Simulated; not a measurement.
Records of electronic-structure calculations.

**Molecular dynamics of amorphous Si0.9Ge0.1 (122 atoms)**

The cell holds 122 atoms: 110 Si and 12 Ge. Its edges and angles: a = 13.617 Å, b = 13.617 Å, c = 13.617 Å, α = 90.0°, β = 90.0°, γ = 90.0°. 122 atoms (110 Si, 12 Ge) placed at random at 2.6 g/cm^3, melted at 3500 K for 10 ps at fixed volume with the Tersoff potential (Tersoff, Phys. Rev. B 39, 5566 (1989)). Quenched from 3100 K to 500 K at 200 K/ps and fixed volume, annealed at 1200 K for 50 ps, held 5 ps.

| Property | Result |
| --- | --- |
| method | Kohn-Sham DFT, PBE, PAW (set soft_2), plane waves |
| program | unnamed code |
| settings of one run | cutoff 420 eV, 1×1×1 k-mesh, Fermi-Dirac occupations, smearing width 0.025 eV, threads 4, repeats 1×1×1 |
| cost | 3 runs, 27 min in all on 4 threads of Arm Neoverse V2, shared host (the runs of this entry) |
| notes | One k-point samples the zone, so gaps and level spacings can miss the band edges. The run spans 0.20 ps, too short for its means to be equilibrium values. The pressure of a single frame lacks the kinetic term, about 0.39 GPa here. Only the Γ point is sampled, in a cell whose shortest periodic width is 14 Å, which is coarse for a cell with partly filled levels. |
| mean temperature, second half | 578.1 K |
| temperature swing, second half | 29.49 K |
| mean pressure, second half | 0.1259 GPa |
| slope of the conserved energy against time, by least squares | 0.1111 meV/atom/ps |
| free energy per atom | -995.3767 eV/atom |
| pressure | -0.04864 GPa |
| r.m.s. force component | 0.6832 eV/Å |
| wall time of the 3 DFT runs | 27 min |

Over the second half of 200 fs the temperature averages 578 K, rising from about 558 to 606 K (means over the first and last quarter of that half). The conserved energy stays within 0.10 meV/atom, peak to peak. The count of bonds goes from 256 in the first frame to 250 in the last, by one set of cutoffs: 12 pairs passed out of them and 6 came within.

[Hosts, paths, dates, database ids (printed as entryN), source tags and the programs' standing remarks are cut or masked in the printed files.]
